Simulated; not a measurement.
# K2LiAlF6: spectral function in the small cell's zone

Aim: the bands of K2LiAlF6 unfolded onto the small cell's zone, to see what the superstructure does to them.

Program: an electronic-structure code. Level of theory: DFT, r2SCAN, plane-wave PAW, default files, scalar-relativistic. Results are calculated unless marked as measured.

## (1) The structure

The structure is cubic, space group Fm-3m (No. 225). Conventional cell: a = 7.842 Å, b = 7.842 Å, c = 7.842 Å, α = 90.00°, β = 90.00°, γ = 90.00°. Nearest to K lie 12 F at 2.78 Å. Nearest to Al lie 6 F at 1.81 Å. Nearest to F lie 1 Al at 1.81 Å and 1 Li at 2.11 Å and 4 K at 2.78 Å. Nearest to Li lie 6 F at 2.11 Å. Farther neighbours and most contacts between anions are not listed.

Structure file:

```cif
data_structure
_symmetry_space_group_name_H-M 'P 1'
_symmetry_Int_Tables_number 1
_cell_length_a 5.5451
_cell_length_b 5.5451
_cell_length_c 5.5451
_cell_angle_alpha 60.000
_cell_angle_beta 60.000
_cell_angle_gamma 60.000
_cell_volume 120.56
loop_
_atom_site_label
_atom_site_type_symbol
_atom_site_fract_x
_atom_site_fract_y
_atom_site_fract_z
_atom_site_occupancy
K1 K 0.75000 0.75000 0.75000 1
K2 K 0.25000 0.25000 0.25000 1
Al3 Al 0.00000 0.00000 0.00000 1
F4 F 0.76890 0.76890 0.23110 1
F5 F 0.23110 0.23110 0.76890 1
F6 F 0.76890 0.23110 0.76890 1
F7 F 0.23110 0.76890 0.76890 1
F8 F 0.23110 0.76890 0.23110 1
F9 F 0.76890 0.23110 0.23110 1
Li10 Li 0.50000 0.50000 0.50000 1
```

## (2) Effective bands

The supercell folds the bands of 2 small cells together. Projecting each state on the small cell's wave vectors undoes that and gives the initial-state part of what angle-resolved photoemission maps, without matrix elements.

Input file input.yaml:

```yaml
crystal:
  lattice:
    - [0.0, 3.921, 3.921]
    - [3.921, 0.0, 3.921]
    - [3.921, 3.921, 0.0]
  atoms:
    - { symbol: K, position: [0.75, 0.75, 0.75] }
    - { symbol: K, position: [0.25, 0.25, 0.25] }
    - { symbol: Al, position: [0.0, 0.0, 0.0] }
    - { symbol: F, position: [0.7689, 0.7689, 0.2311] }
    - { symbol: F, position: [0.2311, 0.2311, 0.7689] }
    - { symbol: F, position: [0.7689, 0.2311, 0.7689] }
    - { symbol: F, position: [0.2311, 0.7689, 0.7689] }
    - { symbol: F, position: [0.2311, 0.7689, 0.2311] }
    - { symbol: F, position: [0.7689, 0.2311, 0.2311] }
    - { symbol: Li, position: [0.5, 0.5, 0.5] }
kpoints:
  mp_grid: { grid: [6, 6, 6] }
  band_path:
    path:
      - [[0.0, 0.0, 0.0], [0.5, 0.0, 0.5], [0.625, 0.25, 0.625]]
      - [[0.375, 0.375, 0.75], [0.0, 0.0, 0.0], [0.5, 0.5, 0.5], [0.5, 0.25, 0.75], [0.5, 0.0, 0.5]]
    npoints: 8
scf:
  occupations: { method: fermi_dirac, width: 0.02 }
  n_extra_bands: 10
hamiltonian:
  xc: r2scan
  pseudopotentials: { kind: paw }
output:
  forces: true
  stress: true
  dos:
    projected: true
    de: 0.05
    e_range: [-30, 12]
    nscf_kmesh: { grid: [8, 8, 8] }
  fatbands: true
  eigenstates:
    kpoints:
      - [0.0, 0.0, 0.0]
      - [0.0625, 0.0, 0.0625]
      - [0.125, 0.0, 0.125]
      - [0.1875, 0.0, 0.1875]
      - [0.25, 0.0, 0.25]
      - [0.3125, 0.0, 0.3125]
      # [... 45 more points ...]
      - [-0.375, -0.375, 0.0]
      - [-0.4375, -0.4375, 0.0]
    e_range: [-12.0, 8.0]
    unfold: { supercell_matrix: [[0, 1, 1], [1, 0, 1], [1, 1, 0]] }
```

Command:

```bash
$ dft run input.yaml --threads 2 --pin off --max-ram 6144MiB --backend cpu --events-out ev --progress --plain --runs-dir out
```

Numbers of over 12 decimals in the logs are rounded to 6 here.

What it wrote:

```text
scf.n_extra_bands = 10 over 33 filled bands (N_el = 66.0): the run solves 43 bands
Engine: dft, aarch64-unknown-linux-gnu
Pseudopotentials: kind: paw
Pseudopotential: K, paw, valence charge 9, recommended cutoff 500 eV (meta_gga), K.paw
Pseudopotential: Al, paw, valence charge 3, recommended cutoff 500 eV (meta_gga), Al.paw
Pseudopotential: F, paw, valence charge 7, recommended cutoff 500 eV (meta_gga), F.paw
Pseudopotential: Li, paw, valence charge 3, recommended cutoff 500 eV (meta_gga), Li.paw
Functional definition: r2SCAN
  parameter k0 = 0.174
  parameter k1 = 0.065
  parameter a1 = 4.9479
  exchange = r2scan_x(k0 = k0, k1 = k1, a1 = a1)
  correlation = r2scan_c
Crystal: 10 atoms, lattice volume = 120.565 Å³
Basis set: ecut = 500 eV, 3119 PW (Γ), exchange–correlation on 180×180×180 points (64 copies of the dense FFT grid, shifted against one another)
Bands: 43, of which v1, the nominal top of the filled ones, is band 33 counted from 1 (32 counted from 0)
Symmetry: 48 space group operations
Space group: Fm-3m (ITA 225), of the structure as read, at distance tolerance 4.9e-5 Å
k-points: 16 of 216
Non-local potential: K, projectors of the file, l = 0: 3, l = 1: 2, l = 2: 2
Non-local potential: Al, projectors of the file, l = 0: 2, l = 1: 2, l = 2: 1
Non-local potential: F, projectors of the file, l = 0: 2, l = 1: 2, l = 2: 1
Non-local potential: Li, projectors of the file, l = 0: 3, l = 1: 2, l = 2: 1
PAW form: soft (Blöchl's): semilocal exchange-correlation on the pseudo side does not see the compensation charge
PAW frozen core: K, regenerated for the run's functional (the file was generated under x = pbe(κ = 0.804, μ = 0.219515), c = pbe(β = 0.066725))
PAW frozen core: Al, regenerated for the run's functional (the file was generated under x = pbe(κ = 0.804, μ = 0.219515), c = pbe(β = 0.066725))
PAW frozen core: F, regenerated for the run's functional (the file was generated under x = pbe(κ = 0.804, μ = 0.219515), c = pbe(β = 0.066725))
PAW one-centre angular grid: K, 302 points (default); XC on 160 Gauss nodes
PAW one-centre angular grid: Al, 302 points (default); XC on 160 Gauss nodes
PAW one-centre angular grid: F, 302 points (default); XC on 160 Gauss nodes
PAW one-centre angular grid: Li, 302 points (default); XC on 327 of its mesh's 2665 points in the sphere
Initial density: superposition of atomic densities (neutral atoms: chi_scale 0, normalization atom), corrected by the library's trained network
Initial wavefunctions: pseudopotential atomic-orbital guess
Functional: x = r2scan, c = r2scan; τ floored in thin density (d = 2e-4 eV/Å³)
SCF iter   1: F=—  HF=-8706.335282 eV  |F-HF|=—  |Δ(HF+E_count)|=         —  Δρ=7.67e-3  dr2=6.37e-2  dr2_τ=2.47e-1  ethr=1.77e-3  ⟨swp⟩=8.3  Hψ=3519  notcnv=0  defer=3
preconditioner: auto → Resta (q_TF=auto, 2.468 Å⁻¹)  ε∞=2.7  [insulator: Δε(μ)=9.018 eV  Ē_g=21.045 eV  σ=0.020 eV  W_gap=1.00  n_scr=26 (ndim 8)  ℏωp=27.1 eV  f_vac=0.020  D(μ)=0.00/eV (n_scr^D=0)  ε∞_Penn≈2.7]
SCF iter   2: F=—  HF=-8706.565069 eV  |F-HF|=—  |Δ(HF+E_count)|=   2.30e-1  Δρ=3.73e-3  dr2=9.19e-3  dr2_τ=1.48e-3  ethr=9.65e-5  ⟨swp⟩=3.0  Hψ=1486  notcnv=0  defer=63
SCF iter   3: F=—  HF=-8706.563499 eV  |F-HF|=—  |Δ(HF+E_count)|=   1.57e-3  Δρ=1.19e-3  dr2=1.06e-3  dr2_τ=1.63e-4  ethr=1.39e-5  ⟨swp⟩=2.6  Hψ=1085  notcnv=0  defer=63
SCF iter   4: F=—  HF=-8706.563210 eV  |F-HF|=—  |Δ(HF+E_count)|=   2.89e-4  Δρ=2.06e-4  dr2=2.48e-5  dr2_τ=6.34e-6  ethr=1.61e-6  ⟨swp⟩=2.5  Hψ=970  notcnv=0  defer=63
SCF iter   5: F=—  HF=-8706.563326 eV  |F-HF|=—  |Δ(HF+E_count)|=   1.16e-4  Δρ=2.53e-5  dr2=7.62e-7  dr2_τ=9.52e-8  ethr=3.75e-8  ⟨swp⟩=2.9  Hψ=1274  notcnv=0  defer=63
SCF iter   6: F=-8706.563326 eV  HF=-8706.563326 eV  |F-HF|=1.37e-8  |Δ(HF+E_count)|=   2.06e-7  Δρ=7.95e-6  dr2=6.20e-8  dr2_τ=4.74e-9  ethr=1.52e-10  ⟨swp⟩=10.1  Hψ=3385  notcnv=0
SCF 1 converged in 6 iterations: F = -8706.563326 eV  dr2 = 6.20e-8
  greatest PAW one-centre occupation: 0.999 electrons in one spin orbital (limit 2), on the Li atom at site 9 (counted from 0), in its partial waves of l = 0
NSCF: frozen V_eff on 50 k-points
NSCF: frozen V_eff on 29 k-points
[...]
SCF converged after 6 iterations
Free energy (F): -8706.563326 eV
Harris-Foulkes:  -8706.563326 eV  (|F-HF|=1.37e-8)
Internal energy: -8706.563326 eV  (E = F + TS)
E sigma→0 (E₀):  -8706.563326 eV
Fermi energy:    6.155555 eV
--- Per-component energies (eV) ---
  E_band       = -495.227266
  E_kinetic    = 1817.689154
  E_local      = -4403.624217  (includes V_loc(G=0)·N_el)
  E_nonlocal   = 436.894144
  E_hartree    = 1595.785177
  E_xc         = -797.905340
  E_vxc        = -1126.655433  (∫ρ·V_xc dr)
  E_paw        = -3290.179487  (= ΣΔE_a)
  E_vpaw       = -487.700478  (= ΣTr[D̂ρ^β])
  E_aug_tail   = 0.006106  (compensation charges beyond the density's cutoff)
  E_vtau       = 76.580282  (kinetic-family band-sum trace: ∫τ·v_τ [+ j·A + Jᵃ·Aᵃ] dr)
  E_ewald      = -4064.588036
  E_core_change = -0.640827  (= ΣΔE_core)
  E_smearing   = -0.000000  (= −TS)
  E_closure    = 0.000000  (closes the sum)
  Σ components = -8706.563326   (vs F -8706.563326, Δ=0.00e0)
--- Forces (eV/Å), atoms counted from 1 ---
  atom   1  K      0.00000000     0.00000000     0.00000000
  atom   2  K      0.00000000     0.00000000     0.00000000
  atom   3  Al     0.00000000     0.00000000     0.00000000
  atom   4  F     -0.00000000     0.00000000    -0.19706611
  atom   5  F     -0.00000000     0.00000000     0.19706611
  atom   6  F     -0.00000000    -0.19706611     0.00000000
  atom   7  F     -0.19706611     0.00000000    -0.00000000
  atom   8  F      0.00000000     0.19706611     0.00000000
  atom   9  F      0.19706611    -0.00000000    -0.00000000
  atom  10  Li     0.00000000    -0.00000000    -0.00000000
  max |Σ_I F_I| component: 5.56e-17 eV/Å
--- Stress (GPa, compression-positive) ---
        0.100756      -0.000000       0.000000
        0.000000       0.100756      -0.000000
        0.000000      -0.000000       0.100756
  P = ⅓ Tr σ = 0.1008 GPa (1.008 kbar)
--- Band table (eV; the first three rows and the last of 16) ---
  k-point 0: bands = [... 29 lower, 1.2882, 1.7131, 1.7131, 1.7131, 10.5435, 12.7965, 12.7965, 13.2279, ... 6 higher]
  k-point 1: bands = [... 29 lower, 1.2673, 1.6413, 1.6413, 1.6731, 10.8904, 13.0135, 13.0135, 13.3265, ... 6 higher]
  k-point 2: bands = [... 29 lower, 1.2323, 1.5130, 1.5130, 1.5762, 11.7562, 13.3619, 13.5648, 13.5648, ... 6 higher]
  k-point 15: bands = [... 29 lower, 1.0418, 1.1501, 1.3336, 1.5889, 13.3838, 13.8960, 14.0125, 14.0687, ... 6 higher]
```

The job ended after 32 s (2 threads of Arm Neoverse V1, shared host; peak memory 0.82 GiB; 62 s of CPU time).

This step gave:

```
free energy                                    : -8706.5633 eV
Fermi energy                                   : 6.156 eV
symmetry operations                            : 48
pressure                                       : 0.1008 GPa
gap on the k-mesh                              : 8.830 eV
zero of energy                                 : valence-band maximum
share of occupied states in no projected shell : 0.0046 of the occupied states in the window
gap on the path                                : 8.830 eV
least direct gap on the path                   : 8.830 eV
valence top on path                            : 0 eV
```

A(k,E), total over k along the path and E. Zero: valence-band maximum.

Ten even steps from '_' (0.01 eV⁻¹) to '@' (4.25 eV⁻¹), each cell a mean:
```
------..::::..______..::--------..::--++++::....::==++::____
..__....______________..__....__..__________________________
__....________________....____..____________________________
....____________________......______________________________
____________________________________________________________
____________________________________________________________
____________________________________________________________
____________________________________________________________
____________________________________________________________
____________________________________________________________
____________________________________________________________
____________________________________________________________
____________________________________________________________
----::....::::::::::::::------::--==++++++++--::..==++==--::
@@@@@@@@%%%%##########%%@@@@@@@@**++==----==++##%%++--==****
::::--==++++++++++++==--::::::--++**##********++++********++
------================--------------::::::----====--::--====
--::::::..............::::--::::............................
____________..........__________................__..........
____________________________________________________________
____________________________________________________________
____________________________________________________________
```
Columns: k along the path (Å⁻¹) from 0 to 6.06 (not evenly spaced); rows upwards: E (eV) from -7.26 to 11.8.

Electronic bands along the path, in eV, zero at the valence-band maximum; v1 is the highest filled band, c1 the lowest empty one:

```tsv
point	v4	v3	v2	v1
Γ	-0.42	0.00	0.00	0.00
halfway	-0.55	-0.25	-0.25	-0.01
X	-0.65	-0.56	-0.56	-0.02
halfway	-0.64	-0.54	-0.52	-0.05
U	-0.61	-0.48	-0.42	-0.12
jump to K	-0.61	-0.48	-0.42	-0.12
halfway	-0.47	-0.20	-0.20	-0.11
Γ	-0.42	0.00	0.00	0.00
halfway	-0.46	-0.14	-0.14	-0.09
L	-0.50	-0.26	-0.26	-0.20
halfway	-0.57	-0.40	-0.25	-0.23
W	-0.68	-0.56	-0.24	-0.24
halfway	-0.66	-0.56	-0.45	-0.08
X	-0.65	-0.56	-0.56	-0.02
```

Of the projections kept (K p, Al s, F p, not projected), the largest for each band there; the rest of the weight can lie on other orbitals:

```tsv
point	v4	v3	v2	v1
Γ	F p 0.98	F p 1.00	F p 1.00	F p 1.00
X	F p 0.99	F p 0.99	F p 0.99	F p 1.00
U	F p 0.99	F p 0.99	F p 0.99	F p 0.99
K	F p 0.99	F p 0.99	F p 0.99	F p 0.99
Γ	F p 0.98	F p 1.00	F p 1.00	F p 1.00
L	F p 0.99	F p 0.99	F p 0.99	F p 1.00
```

Peaks of A(k,E) at the labelled points: for each region the eleven nearest the zero at most, each over 6 % of that point's highest, and the highest may be left out; weight and spread sum the levels within three half widths or 0.3 eV, so near peaks share levels. Peaks of the spectral function:

```tsv
point	weight on	E (eV)	A (1/eV)	weight near the peak	rms spread of levels (eV)
Γ	total	-4.6	0.481	0.247	0
Γ	total	-3	3.969	2.436	0
Γ	total	-1.94	0.792	0.25	0
Γ	total	-0.72	5.739	5.836	0.243
Γ	total	-0.46	5.569	5.606	0.202
Γ	total	8.82	1.544	0.952	0
Γ	total	11.08	3.22	2.098	0.093
X	total	-4	0.714	0.355	0
X	total	-2.9	2.864	1.989	0.135
X	total	-2.04	1.832	1.948	0.358
X	total	-1.38	2.771	3.064	0.286
X	total	-0.64	4.999	4.051	0.173
X	total	11.36	1.732	0.962	0
M	total	-4.02	1.142	0.645	0
M	total	-2.52	2.623	2.364	0.252
M	total	-1.66	2.74	2.47	0.267
M	total	-0.96	3.961	3.921	0.266
M	total	-0.04	1.886	1.772	0.268
R	total	-4.6	1.258	0.753	0
R	total	-3	1.13	0.564	0
R	total	-1.96	4.665	2.75	0
R	total	-1.28	2.951	1.765	0.181
R	total	0	4.614	3.14	0.142
R	total	11.52	4.609	2.902	0.017
```

Edge weights, by row:

```tsv
state (among the solved points)	E (eV)	k1	k2	k3	weight
valence top	0	0.5	0.5	0.5	0.914
valence top	0	0	0	0	0.086
conduction bottom	8.83	0	0	0	0.952
conduction bottom	8.83	0.5	0.5	0.5	0.048
```

The DOS has structure finer than the step of the table below, so its rows give means over 1 eV, whole bins alone (the curve runs from -23.2 to 13.3 eV). Peaks (eV: height): total -21.1: 45.1, -20.8: 25.2, -9.0: 55.9, -1.0: 22.4; F 2p -1.8: 15.7, -1.0: 21.9, -0.5: 19.3, -0.2: 17.5; K 3p -9.0: 54.8; Al 3p -21.1: 4.48, -2.6: 0.880, 12.6: 1.17; K 4p* 12.3: 4.51, 12.6: 3.69.

* holds the states left over by the projection beside any projected weight of its own, shared among the starred shells. Table of DOS by E, zero at the valence-band maximum; means over each step; 7 of 10 lines; values in states/eV/cell:

```tsv
E (eV)	total	F 2p	K 3p	Al 3p	K 4p*	Al 3s	F 2s
-22	2.00	0.0157	0.00316	1.6e-4	0	0.210	1.63
-21	10.0	0.0128	0.00574	0.598	0	0.00211	9.26
-20	0	0	0	0	0	0	0
-19	0	0	0	0	0	0	0
-18	0	0	0	0	0	0	0
-17	0	0	0	0	0	0	0
-16	0	0	0	0	0	0	0
-15	0	0	0	0	0	0	0
-14	0	0	0	0	0	0	0
-13	0	0	0	0	0	0	0
-12	0	0	0	0	0	0	0
-11	0	0	0	0	0	0	0
-10	0	0	0	0	0	0	0
-9	12.0	0.204	11.7	0.0457	0.00101	0.00130	0.0361
-8	0	0	0	0	0	0	0
-7	0	0	0	0	0	0	0
-6	0	0	0	0	0	0	0
-5	0.0698	0.0577	0	0	7.5e-5	0.00872	0.00166
-4	1.93	1.61	0	1.6e-4	0.00494	0.221	0.0712
-3	5.87	5.29	0	0.359	0.0662	5.6e-4	0.0733
-2	8.95	8.58	0	0.0353	0.181	0.00154	0.0165
-1	12.8	12.5	0	0.0361	0.131	7.5e-4	0.0175
0	6.40	6.35	0	0.00581	0.0348	6.4e-6	0.00207
1	0	0	0	0	0	0	0
2	0	0	0	0	0	0	0
3	0	0	0	0	0	0	0
4	0	0	0	0	0	0	0
5	0	0	0	0	0	0	0
6	0	0	0	0	0	0	0
7	0	0	0	0	0	0	0
8	0	0	0	0	0	0	0
9	0.126	0.00309	0	0.00103	0.00183	0.00686	0.0269
10	0.549	0.0291	0	0.0161	0.0154	0.0406	0.0939
11	1.51	0.0876	0	0.0951	0.251	0.120	0.138
12	7.14	0.198	0	0.761	2.87	0.323	0.223
```

Simulated valence spectra by photon energy, shown to 13 eV, since a deeper line would dwarf them at some energies; the 100 % can be that line's tail at the edge; this run's widths, added to any smearing of the DOS itself: Gaussian 0.45 eV, Lorentzian 0.2 eV plus 0.08 an eV of depth. Intensity against binding energy, zero at the valence-band maximum; values in % of the maximum within 13 eV:

```tsv
binding energy (eV)	21.2 eV	150 eV	1486.7 eV	2150 eV	8047.8 eV
-1.0	2.92	3.08	1.29	1.15	1.02
-0.5	7.36	7.52	2.62	2.23	1.61
0.0	46.3	46.3	13.9	11.3	6.32
0.5	95.8	95.8	28.4	23.1	12.6
1.0	87.4	87.6	26.4	21.6	12.6
1.5	61.1	61.3	18.9	15.5	9.46
2.0	62.1	62.4	19.5	16.1	10.3
2.5	42.2	43.0	14.7	12.5	9.63
3.0	35.3	36.1	12.9	11.2	9.07
3.5	14.1	14.8	6.23	5.66	5.61
4.0	12.6	13.6	7.36	7.17	9.35
4.5	9.14	10.2	6.03	5.93	7.80
5.0	3.17	4.04	3.23	3.20	3.86
5.5	1.57	2.57	2.90	2.89	3.31
6.0	1.02	2.30	3.33	3.35	3.71
6.5	0.738	2.49	4.31	4.34	4.71
7.0	0.567	3.18	6.19	6.23	6.60
7.5	0.454	4.81	10.1	10.1	10.5
8.0	0.373	9.08	19.9	19.9	20.3
8.5	-	22.2	49.6	49.6	49.9
9.0	-	43.6	97.8	97.8	97.8
9.5	-	29.9	66.8	66.9	67.1
10.0	-	11.8	26.4	26.4	26.9
10.5	-	5.62	12.5	12.6	13.2
11.0	-	3.32	7.40	7.51	8.27
11.5	-	2.27	5.10	5.22	6.08
12.0	-	1.72	3.91	4.04	5.02
12.5	-	1.40	3.25	3.41	4.50
```

Maxima picked by a test of local sharpness, so broad peaks and shoulders can be missing; peaks within 0.45 eV of a curve's cut are left out. Valence peaks, by row:

```tsv
photon energy (eV)	binding energy (eV)	height (% of the maximum within 13 eV)	main shell	its share (%)
21.2	4.153	13.15	F 2p	98.88
21.2	1.803	67.52	F 2p	99.85
21.2	0.7027	100	F 2p	99.95
150	21.05	27.19	F 2s	98.44
150	9.103	44.59	K 3p	96.59
150	4.153	14.3	F 2p	90.7
150	1.803	67.74	F 2p	99.18
150	0.7027	100	F 2p	99.6
1487	21.05	85.02	F 2s	99.15
1487	9.103	100	K 3p	98.49
1487	4.153	7.907	F 2p	47.38
1487	2.703	15.01	F 2p	80.21
1487	1.803	20.88	F 2p	92.97
1487	0.7027	29.82	F 2p	96.47
2150	21.05	97.33	F 2s	99.18
2150	9.103	100	K 3p	98.39
2150	4.153	7.752	F 2p	38.8
2150	2.703	12.93	F 2p	74.71
2150	1.803	17.2	F 2p	90.59
2150	0.7027	24.25	F 2p	95.24
8048	21.1	181.6	F 2s	99.17
8048	9.103	100	K 3p	97.33
8048	4.203	10.33	F 2s	40.02
8048	2.753	10.32	F 2p	46.51
8048	1.853	10.57	F 2p	73.43
8048	0.7527	13.53	F 2p	85.01
```

The intensity has structure finer than the step of the table below, so its rows give means over 0.5 eV, whole bins alone (the curve runs from -23.2 to 1.47 eV). Peaks (eV: height): Al K-beta -21.13: 65.5, -2.83: 99.5; Al L2,3 -21.73: 27.7, -4.23: 98.4; F K -1.83: 69.3, -0.73: 99.7.

Shapes are the site's partial DOS without matrix elements, which overweights lines from ligand s bands. Intensity against emission energy less the core level's binding energy, zero at the valence-band maximum; means over each step; values in % of the unpolarised maximum:

```tsv
emission energy less the core level's binding energy (eV)	Al K-beta	Al L2,3	F K
-22.5	25.2	16.6	0.0637
-22.0	39.9	25.3	0.0816
-21.5	57.9	25.3	0.0921
-21.0	63.5	16.7	0.0883
-20.5	49.4	9.65	0.0753
-20.0	31.9	5.83	0.0637
-19.5	20.3	3.81	0.0575
-19.0	13.5	2.66	0.0554
-18.5	9.50	1.95	0.0555
-18.0	7.00	1.49	0.0569
-17.5	5.37	1.18	0.0593
-17.0	4.25	0.960	0.0625
-16.5	3.45	0.797	0.0663
-16.0	2.88	0.675	0.0709
-15.5	2.45	0.581	0.0761
-15.0	2.12	0.508	0.0823
-14.5	1.87	0.451	0.0894
-14.0	1.69	0.406	0.0978
-13.5	1.55	0.370	0.108
-13.0	1.46	0.342	0.120
-12.5	1.42	0.322	0.134
-12.0	1.43	0.308	0.153
-11.5	1.52	0.300	0.179
-11.0	1.77	0.300	0.218
-10.5	2.36	0.313	0.285
-10.0	3.87	0.356	0.440
-9.5	7.35	0.507	0.836
-9.0	9.09	0.661	1.08
-8.5	5.56	0.511	0.713
-8.0	3.09	0.482	0.533
-7.5	2.20	0.557	0.534
-7.0	1.91	0.711	0.616
-6.5	1.92	0.999	0.769
-6.0	2.16	1.59	1.04
-5.5	2.69	3.12	1.58
-5.0	3.74	10.0	3.16
-4.5	6.04	55.9	8.92
-4.0	12.3	71.1	12.2
-3.5	36.1	12.9	14.0
-3.0	85.9	3.70	34.3
-2.5	75.5	2.03	41.5
-2.0	30.9	1.65	60.4
-1.5	18.4	1.04	60.3
-1.0	15.7	0.876	85.1
-0.5	10.9	0.504	93.4
0.0	4.95	0.316	45.5
0.5	2.43	0.256	7.50
1.0	1.62	0.214	2.97
```

Sums over each group's atoms; left-over states aren't shared out by site. Site centres, by row:

```tsv
group	element	shell	occupied states	centre of occupied part (eV)	centre up to the window's top (eV)
K1	K	4s	0.3209	-11.7	7.523
K1	K	3p	11.69	-9.091	-9.091
Al3	Al	3s	0.4467	-12.54	1.007
Al3	Al	3p	1.081	-13.13	0.7751
F4	F	2s	11.1	-20.79	-19.3
F4	F	2p	34.62	-1.552	-1.403
Li10	Li	2s	0.2112	-11.54	7.488
```

(Continued in part 2 of 2.)

[Logs are printed without paths, hosts, clocks, repeated set-up lines and the standing remarks that a program may print on its own settings, such as how far it seeks lower states.]

[Hosts, paths, dates, database ids (printed as entryN), source tags and the programs' standing remarks are cut or masked in the printed files.]

[Maps of the electrostatic potential energy from the program leave out the sawtooth potential of an applied field or a dipole correction, so their vacuum need not be flat; work functions include it.]
